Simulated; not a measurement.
# Band gap of CdGa2Se4 (I-4) from density functionals to GW

What gap does each level of theory give for CdGa2Se4 (I-4), and in what time?

Calculated with an electronic-structure code; density functionals, hybrids and G0W0, plane waves, PAW.

## (1) The structure

It takes space group I-4 (No. 82, tetragonal). The conventional cell has a = 5.743 Å, b = 5.743 Å, c = 10.730 Å, α = 90.00°, β = 90.00°, γ = 90.00°. Cd has 4 Se at 2.62 Å nearest. Nearest to Ga lie 4 Se at 2.41 Å. Se has 2 Ga at 2.41 Å and 1 Cd at 2.62 Å nearest. Farther neighbours and most contacts between anions are not listed.

Geometry: measured cell, ions relaxed with LDA. The runs that relaxed it are not among those shown.

The logs state that the PAW files were generated under PBE.

## (2) LDA on the 6×6×6 mesh

Levels along a band path and on the mesh show where this functional puts the band edges.

This step: DFT, LDA, plane waves, PAW; PAW set soft_1.

input.yaml

```yaml
crystal:
  lattice:
    - [-2.8715, 2.8715, 5.365]
    - [2.8715, -2.8715, 5.365]
    - [2.8715, 2.8715, -5.365]
  atoms:
    - { symbol: Cd, position: [0.0, 0.0, 0.0] }
    - { symbol: Ga, position: [0.75, 0.25, 0.5] }
    - { symbol: Ga, position: [0.5, 0.5, 0.0] }
    - { symbol: Se, position: [0.3968223944, 0.4127217193, 0.5321185268] }
    - { symbol: Se, position: [0.5872782807, 0.1193968075, -0.0158993249] }
    - { symbol: Se, position: [0.8806031925, 0.8647038676, 0.4678814732] }
    - { symbol: Se, position: [0.1352961324, 0.6031776056, 1.0158993249] }
kpoints:
  mp_grid: { grid: [6, 6, 6] }
  band_path:
    path:
      - [[0.0, 0.0, 0.0], [0.0, 0.0, 0.5], [0.25, 0.25, 0.25], [0.0, 0.5, 0.0], [0.0, 0.0, 0.0], [0.5, 0.5, -0.5], [0.32161734, 0.67838266, -0.32161734]]
      - [[-0.32161734, 0.32161734, 0.32161734], [0.0, 0.0, 0.0]]
      - [[0.0, 0.0, 0.5], [-0.14323468, 0.14323468, 0.5]]
      - [[0.5, 0.5, -0.14323468], [0.5, 0.5, -0.5]]
    npoints: 10
hamiltonian:
  xc: lda
  pseudopotentials: { kind: paw, paw: { folder: soft_1 }, xc_functional: pbe }
scf:
  occupations: { method: fermi_dirac, width: 0.02 }
  n_extra_bands: 6
output:
  eigenvalues: true
```

Launch:

```
dft run input.yaml --threads 24 --pin off --max-ram 82944MiB --backend cuda --events-out ev --progress --plain --runs-dir out --devices 1 --max-vram 78GiB
```

Numbers of over 12 decimals in the logs are rounded to 6 here.

The log of the run:

```text
scf.n_extra_bands = 6 over 55 filled bands (N_el = 110.0): the run solves 61 bands
GPUs: using 1 of 1 available (devices: 1).
Engine: dft, aarch64-unknown-linux-gnu
Pseudopotentials: kind: paw
Pseudopotential: Cd, paw, valence charge 20, recommended cutoff 420 eV (normal), soft_1/Cd.paw
Pseudopotential: Ga, paw, valence charge 13, recommended cutoff 420 eV (normal), soft_1/Ga.paw
Pseudopotential: Se, paw, valence charge 16, recommended cutoff 420 eV (normal), soft_1/Se.paw
Functional definition: SPW92
  exchange = slater_x
  correlation = pw_c
concurrent solve slots: 18 of 24 are kept, ahead of what memory takes: no pass of the eigensolver takes more rounds on 18
device memory: the entry about to start is reckoned to put 14.6 GiB on a device that reports 162.8 GiB free (of which the cap on the GPU budget leaves the run 78.0 GiB)
GPU FFT provider: cuFFT
GPU libraries: cuBLAS 13.8.1, cuFFT 12.4.0, cuSOLVER 12.3.2
GPU matrix products: emulated (plane waves: as basis.precision tells), large ones in fixed point in workspaces of 1.00 GiB
Crystal: 7 atoms, lattice volume = 176.949 Å³
Basis set: ecut = 420 eV, 3457 PW (Γ)
Bands: 61, of which v1, the nominal top of the filled ones, is band 55 counted from 1 (54 counted from 0)
Symmetry: 4 space group operations
Space group: I-4 (ITA 82), of the structure as read, at distance tolerance 5.6e-5 Å
k-points: 36 of 216 (time reversal used)
Non-local potential: Cd, projectors of the file, l = 0: 3, l = 1: 2, l = 2: 2, l = 3: 1
Non-local potential: Ga, projectors of the file, l = 0: 2, l = 1: 2, l = 2: 3, l = 3: 1
Non-local potential: Se, projectors of the file, l = 0: 2, l = 1: 2, l = 2: 3, l = 3: 1
PAW form: soft (Blöchl's): semilocal exchange-correlation on the pseudo side does not see the compensation charge
PAW frozen core: Cd, regenerated for the run's functional, and the local potential with it (the file was generated under x = pbe(κ = 0.804, μ = 0.219515), c = pbe(β = 0.066725))
PAW frozen core: Ga, regenerated for the run's functional, and the local potential with it (the file was generated under x = pbe(κ = 0.804, μ = 0.219515), c = pbe(β = 0.066725))
PAW frozen core: Se, regenerated for the run's functional, and the local potential with it (the file was generated under x = pbe(κ = 0.804, μ = 0.219515), c = pbe(β = 0.066725))
PAW one-centre angular grid: Cd, 590 points (default); XC on 64 Gauss nodes
PAW one-centre angular grid: Ga, 590 points (default); XC on 64 Gauss nodes
PAW one-centre angular grid: Se, 590 points (default); XC on 64 Gauss nodes
Initial density: superposition of atomic densities (chi_scale 0.1, normalization cell, long waves kept (reshape's long-wave potential 0.03 eV rms))
Initial wavefunctions: pseudopotential atomic-orbital guess
GPU buffer pool allocated for 91125 grid points (all kernels)
GPU transforms: local potential and band sums: pruned to the plane-wave sphere, on 45×45×45
Functional: x = slater, c = lda
SCF iter   1: F=—  HF=-37070.927815 eV  |F-HF|=—  |Δ(HF+E_count)|=         —  Δρ=5.37e-2  dr2=5.24e0  ethr=3.10e-3  ⟨swp⟩=6.0  Hψ=7901  notcnv=0
preconditioner: auto → Resta (q_TF=auto, 2.520 Å⁻¹)  ε∞=3.7  [insulator: Δε(μ)=1.062 eV  Ē_g=13.276 eV  σ=0.020 eV  W_gap=1.00  n_scr=60 (ndim 8)  ℏωp=22.0 eV  f_vac=0.048  D(μ)=0.00/eV (n_scr^D=0)  ε∞_Penn≈3.7]
SCF iter   2: F=—  HF=-37069.307619 eV  |F-HF|=—  |Δ(HF+E_count)|=    1.62e0  Δρ=2.14e-2  dr2=6.73e-1  ethr=3.10e-3  ⟨swp⟩=3.0  Hψ=4908  notcnv=0  defer=56
SCF iter   3: F=—  HF=-37069.017698 eV  |F-HF|=—  |Δ(HF+E_count)|=   2.90e-1  Δρ=8.51e-3  dr2=1.05e-1  ethr=6.12e-4  ⟨swp⟩=2.9  Hψ=3487  notcnv=0  defer=56
SCF iter   4: F=—  HF=-37068.983254 eV  |F-HF|=—  |Δ(HF+E_count)|=   3.44e-2  Δρ=2.22e-3  dr2=8.84e-3  ethr=9.55e-5  ⟨swp⟩=3.0  Hψ=3936  notcnv=0  defer=56
SCF iter   5: F=—  HF=-37068.981645 eV  |F-HF|=—  |Δ(HF+E_count)|=   1.61e-3  Δρ=8.89e-4  dr2=1.85e-3  ethr=8.04e-6  ⟨swp⟩=2.0  Hψ=3561  notcnv=0  defer=57
SCF iter   6: F=—  HF=-37068.982080 eV  |F-HF|=—  |Δ(HF+E_count)|=   4.35e-4  Δρ=2.60e-4  dr2=1.71e-4  ethr=1.69e-6  ⟨swp⟩=2.0  Hψ=3279  notcnv=0  defer=57
SCF iter   7: F=—  HF=-37068.981534 eV  |F-HF|=—  |Δ(HF+E_count)|=   5.46e-4  Δρ=6.35e-5  dr2=8.87e-6  ethr=1.55e-7  ⟨swp⟩=2.6  Hψ=4169  notcnv=0  defer=57
SCF iter   8: F=—  HF=-37068.982175 eV  |F-HF|=—  |Δ(HF+E_count)|=   6.41e-4  Δρ=2.45e-5  dr2=9.87e-7  ethr=8.07e-9  ⟨swp⟩=2.0  Hψ=3979  notcnv=0  defer=57
SCF iter   9: F=-37068.982175 eV  HF=-37068.982175 eV  |F-HF|=1.31e-9  |Δ(HF+E_count)|=   8.12e-7  Δρ=6.39e-6  dr2=7.56e-8  ethr=9.09e-11  ⟨swp⟩=8.1  Hψ=9283  notcnv=0
SCF 1 converged in 9 iterations: F = -37068.982175 eV  dr2 = 7.56e-8
[...]
device memory: the entry about to start is reckoned to put 11.1 GiB on a device that reports 162.5 GiB free (of which the cap on the GPU budget leaves the run 78.0 GiB)
NSCF: frozen V_eff on 94 k-points, pencils in batches of 32, up to order 272
SCF converged after 9 iterations
Free energy (F): -37068.982175 eV
Harris-Foulkes:  -37068.982175 eV  (|F-HF|=1.31e-9)
Internal energy: -37068.982175 eV  (E = F + TS)
E sigma→0 (E₀):  -37068.982175 eV
Fermi energy:    7.095928 eV
--- Per-component energies (eV) ---
  E_band       = -2271.707395
  E_kinetic    = 1109.645165
  E_local      = -18086.617976  (includes V_loc(G=0)·N_el)
  E_nonlocal   = -1455.712840
  E_hartree    = 9495.448917
  E_xc         = -620.050759
  E_vxc        = -670.239537  (∫ρ·V_xc dr)
  E_paw        = -15979.521405  (= ΣΔE_a)
  E_vpaw       = -2159.659076  (= ΣTr[D̂ρ^β])
  E_aug_tail   = -0.001662  (compensation charges beyond the density's cutoff)
  E_ewald      = -11545.264587
  E_core_change = 13.092972  (= ΣΔE_core)
  E_smearing   = -0.000000  (= −TS)
  E_closure    = -0.000000  (closes the sum)
  Σ components = -37068.982175   (vs F -37068.982175, Δ=0.00e0)
--- Band table (eV; the first three rows and the last of 36) ---
  k-point 0: bands = [... 51 lower, 4.6532, 6.3060, 6.4449, 6.4449, 7.7319, 9.3191, 9.3864, 11.3156, ... 2 higher]
  k-point 1: bands = [... 51 lower, 4.9554, 5.3768, 6.0580, 6.3691, 8.7676, 9.3999, 10.2673, 10.6482, ... 2 higher]
  k-point 2: bands = [... 51 lower, 5.2007, 5.3629, 5.8658, 6.1768, 9.2234, 9.4224, 9.8396, 10.9911, ... 2 higher]
  k-point 35: bands = [... 51 lower, 5.1136, 5.1136, 5.5931, 5.5931, 8.9137, 9.0673, 9.3495, 9.3495, ... 2 higher]
```

It took 1.8 s on 1 × NVIDIA GB200 (shared by 2 runs) with 24 threads of Arm Neoverse V2, shared host; peak memory 0.98 GiB.

This step gave:

```yaml
filled_bands: 55
gap: 1.287 eV
valence_top_at: Γ
conduction_bottom_at: Γ
least_direct_gap: 1.287 eV
```

Over mesh and path the gap is 1.287 eV, direct, at k = Γ.

## (3) LDA+SOC on the 6×6×6 mesh

This run has two-component orbitals with spin-orbit coupling.

This step: DFT, LDA with spin-orbit coupling, plane waves, PAW; PAW set soft_1.

input.yaml, the sections that differ from step 2:

```yaml
kpoints:
  mp_grid: { grid: [6, 6, 6] }
  band_path:
    path:
      - [0.0, 0.0, 0.0]
      - [0.0, 0.0, 0.5]
      - [0.25, 0.25, 0.25]
      - [0.0, 0.5, 0.0]
      - [0.5, 0.5, -0.5]
      - [0.32161734, 0.67838266, -0.32161734]
      - [-0.32161734, 0.32161734, 0.32161734]
      - [-0.14323468, 0.14323468, 0.5]
    npoints: 1
hamiltonian:
  xc: lda
  pseudopotentials: { kind: paw_fr, paw: { folder: soft_1 }, xc_functional: pbe }
scf:
  occupations: { method: fermi_dirac, width: 0.02 }
  n_extra_bands: 12
magnetization:
  noncollinear: true
  spin_orbit: true
# crystal, output: as in step 2
```

The log of the run:

```text
[...]
GPUs: using 1 of 1 available (devices: 1).
[...]
non-collinear run that drives no moment, with spin-orbit: no starting moment large enough to seed its density (crystal.atoms[].spin), no starting occupations that ask for one, no magnetisation constraint and no magnetic field, so the semilocal B_xc is pinned to zero
[...]
Crystal: 7 atoms, lattice volume = 176.949 Å³
Basis set: ecut = 420 eV, 3457 PW (Γ)
Bands: 122, of which v1, the nominal top of the filled ones, is band 110 counted from 1 (109 counted from 0)
Symmetry: 4 space group operations + 4 with time reversal
[...]
k-points: 36 of 216 (time reversal used)
Projection manifold: j_resolved (fully-relativistic pseudo-atomic orbitals)
[...]
SCF iter   1: F=—  HF=-37074.289085 eV  |F-HF|=—  |Δ(HF+E_count)|=         —  Δρ=5.37e-2  dr2=5.22e0  dr2_m=0.00e0 (ungated)  ethr=3.10e-3  |M|=0.00e0 ∫|m|=0.00e0 μB  |m|>n=0.0e0 m-floor=0.0e0 τ_xc=0.0e0  β_m=0.30  ⟨swp⟩=7.0  Hψ=20155  notcnv=0
[...]
spin=Noncollinear: Resta preconditioning applied to the charge; magnetization (m_x, m_y, m_z) channels mix plain (no charge-response kernel on spin).
SCF iter   2: F=—  HF=-37073.079992 eV  |F-HF|=—  |Δ(HF+E_count)|=    1.21e0  Δρ=3.32e-2  dr2=1.90e0  dr2_m=0.00e0 (ungated)  ethr=3.10e-3  |M|=0.00e0 ∫|m|=0.00e0 μB  |m|>n=0.0e0 m-floor=0.0e0 τ_xc=0.0e0  β_m=0.51  ⟨swp⟩=2.6  Hψ=6785  notcnv=0  defer=208
SCF iter   3: F=—  HF=-37072.379628 eV  |F-HF|=—  |Δ(HF+E_count)|=   7.00e-1  Δρ=9.11e-3  dr2=1.09e-1  dr2_m=0.00e0 (ungated)  ethr=1.73e-3  |M|=0.00e0 ∫|m|=0.00e0 μB  |m|>n=0.0e0 m-floor=0.0e0 τ_xc=0.0e0  β_m=0.59  ⟨swp⟩=3.0  Hψ=5821  notcnv=0  defer=208
[...]
SCF 1 converged in 9 iterations: F = -37072.344497 eV  dr2 = 6.97e-8
[...]
SCF converged after 9 iterations
[...]
```

The job ended after 3.3 s (1 × NVIDIA GB200 (shared by 2 runs) with 24 threads; peak memory 1.4 GiB).

Numbers from this step:

| Item | Value |
| --- | --- |
| gap | 1.150 eV |
| valence top at | Γ |
| conduction bottom at | Γ |
| least direct gap | 1.150 eV |

Over mesh and listed points the gap is 1.150 eV, direct, at k = Γ. LDA+SOC against LDA: 1.150 − 1.287 = −0.137 eV, with the same mesh, set of files (read in its fully relativistic form for the spin-orbit run) and cutoff, and both edges at the same k points. The spin-orbit run sees mesh and listed points alone, so its gap is an upper bound: the coupling can move an edge off these points, the more so as this crystal has no centre of inversion, and the change over the zone, its sign included where it is small, is not known.

## (4) HSE06 on the 4×4×4 mesh

HSE06 mixes in a quarter of exact exchange at short range.

This step: DFT, HSE06, plane waves, PAW; PAW set soft_1.

input.yaml: that of step 3 with these lines changed.

```diff
@@ -14,3 +14,3 @@
 kpoints:
-  mp_grid: { grid: [6, 6, 6] }
+  mp_grid: { grid: [4, 4, 4] }
   band_path:
@@ -27,10 +27,7 @@
 hamiltonian:
-  xc: lda
-  pseudopotentials: { kind: paw_fr, paw: { folder: soft_1 }, xc_functional: pbe }
+  xc: hse06
+  pseudopotentials: { kind: paw, paw: { folder: soft_1 } }
 scf:
-  occupations: { method: fermi_dirac, width: 0.02 }
-  n_extra_bands: 12
-magnetization:
-  noncollinear: true
-  spin_orbit: true
+  occupations: { method: fixed }
+  n_extra_bands: 6
 output:
```

The log of the run:

```text
[...]
GPUs: using 1 of 1 available (devices: 1).
[...]
davidson cushion auto → on  (no smearing: the cushion is to keep the highest requested band from converging to the state above it; pin scf.eigensolver.cushion to override)
[...]
Crystal: 7 atoms, lattice volume = 176.949 Å³
Basis set: ecut = 420 eV, 3457 PW (Γ)
Bands: 61, of which v1, the nominal top of the filled ones, is band 55 counted from 1 (54 counted from 0)
[...]
Internal energy: -37712.295945 eV  (E = F + TS)
E sigma→0 (E₀):  -37712.295945 eV
Fermi energy:    6.178448 eV
[...]
--- Band table (eV; the first three rows and the last of 14) ---
  k-point 0: bands = [... 51 lower, 4.2645, 6.0568, 6.1784, 6.1784, 8.6382, 10.0496, 10.1331, 12.3438]
  k-point 1: bands = [... 51 lower, 4.7428, 5.0777, 5.4752, 5.9900, 10.0899, 10.2395, 11.0993, 11.7420]
  k-point 2: bands = [... 51 lower, 5.2205, 5.4087, 5.6969, 5.7769, 9.3212, 9.6354, 11.0628, 11.8653]
  k-point 13: bands = [... 51 lower, 4.7714, 4.7714, 5.2458, 5.2458, 9.6951, 9.8744, 10.0461, 10.0461]
[key lines of the parts left out:]
Free energy (F): -37712.295945 eV
```

It took 9.9 s on 1 × NVIDIA GB200 (shared by 2 runs) with 24 threads; peak memory 1.5 GiB.

This step gave:

```yaml
gap: 2.460 eV
valence_top_at: Γ
conduction_bottom_at: Γ
least_direct_gap: 2.460 eV
exact_exchange_fraction: 0.25
```

Over mesh and listed points the gap is 2.460 eV, direct, at k = Γ. HSE06 against LDA: 2.460 − 1.287 = +1.173 eV. The runs also differ in mesh (6×6×6 and 4×4×4), so how much of this comes from the functional alone is not known.

## (5) G0W0@LDA, 4×4×4 mesh, 970 empty bands, screening to 180 eV, PAW set soft_1 files

G0W0 replaces the xc potential by a self-energy built once from the orbitals of the start. Levels are corrected in the window of bands that the input names, at points of the mesh.

This step: G0W0 on LDA, plane waves, PAW; PAW set soft_1.

input.yaml

```yaml
crystal:
  lattice:
    - [-2.8715, 2.8715, 5.365]
    - [2.8715, -2.8715, 5.365]
    - [2.8715, 2.8715, -5.365]
  atoms:
    - { symbol: Cd, position: [0.0, 0.0, 0.0] }
    - { symbol: Ga, position: [0.75, 0.25, 0.5] }
    - { symbol: Ga, position: [0.5, 0.5, 0.0] }
    - { symbol: Se, position: [0.3968223944, 0.4127217193, 0.5321185268] }
    - { symbol: Se, position: [0.5872782807, 0.1193968075, -0.0158993249] }
    - { symbol: Se, position: [0.8806031925, 0.8647038676, 0.4678814732] }
    - { symbol: Se, position: [0.1352961324, 0.6031776056, 1.0158993249] }
kpoints:
  mp_grid: { grid: [4, 4, 4] }
hamiltonian:
  xc: lda
  pseudopotentials: { kind: paw, paw: { folder: soft_1 }, xc_functional: pbe }
scf:
  occupations: { method: fixed }
gw:
  n_empty_bands: 970
  ecut_chi: 180.0
  qp_bands: [v2, c2]
  qp_kpoints: band_edges
  screening: { model: contour_deformation }
```

The log of the run:

```text
GPUs: using 1 of 1 available (devices: 1).
[...]
Crystal: 7 atoms, lattice volume = 176.949 Å³
Basis set: ecut = 420 eV, 3457 PW (Γ)
Bands: 66, of which v1, the nominal top of the filled ones, is band 55 counted from 1 (54 counted from 0)
Symmetry: 4 space group operations
[...]
k-points: 14 of 64 (time reversal used)
[...]
1    56      9.2225   -11.0927    -3.9454   -15.5410  0.7690     9.7307     9.7253  root
     1    57      9.4475    -8.3706    -3.9925   -12.7982  0.7816     9.8865     9.8826  root
[...]
13    54      5.5936   -17.4297     1.9208   -14.8700  0.7423     4.9426     4.9547  root
    13    55      5.5936   -17.4297     1.9208   -14.8700  0.7423     4.9426     4.9547  root
    13    56      8.9140    -9.1314    -3.8698   -13.4625  0.7813     9.3794     9.3752  root
    13    57      9.0677    -9.6145    -3.9279   -14.0394  0.7767     9.5698     9.5647  root
[key lines of the parts left out:]
SCF converged after 9 iterations
```

It took 1.9 min on 1 × NVIDIA GB200 (shared by 2 runs) with 24 threads; peak memory 4.6 GiB.

Numbers from this step:

```
bands summed                                    : 1025
RPA ε∞ on this mesh (eigenvalues)               : 7.954, 8.291, 8.291
plane waves in the screening matrix             : 975
G0W0 gap over the corrected points              : 2.353 eV
k of the valence top                            : 0, 0, 0
k of the conduction bottom                      : 0, 0, 0
starting gap on the mesh                        : 1.287 eV
Z at the valence top                            : 0.7569
Z at the conduction bottom                      : 0.7854
least direct G0W0 gap over the corrected points : 2.353 eV
```

Over 12 of 14 irreducible mesh points the G0W0 gap is 2.353 eV, direct, at k = Γ. The LDA gap of this run on the mesh is 1.287 eV. The two states that bound the G0W0 gap lie that far apart at the start, so the correction of the gap is 2.353 − 1.287 = +1.066 eV.

[end of part 1 of 2]

[Paths, hosts, dates, memory and timing lines, banners, echoed tables and standing remarks are left out of the program output.]

[Logs are printed without paths, hosts, clocks, repeated set-up lines and the standing remarks that a program may print on its own settings, such as how far it seeks lower states.]

[Runs of the session that timed out or met a known fault of the program may be left out.]

[Cells called generated may have been cut or substituted from an entry of the Crystallography Open Database or the Materials Project.]

[Hosts, paths, dates, database ids (printed as entryN), source tags and the programs' standing remarks are cut or masked in the printed files.]

[Where an RPA ε∞ is given, it is that of the G0W0 mesh and is not shown converged in it. Names of k-points follow the symmetry that the program found, which can be lower than the space group named. Band edges on a path are those of the sampled points; other points can move an edge, and change direct to indirect where valleys lie close.]

[Hybrid gaps are those of their k-mesh and are not shown converged in it.]
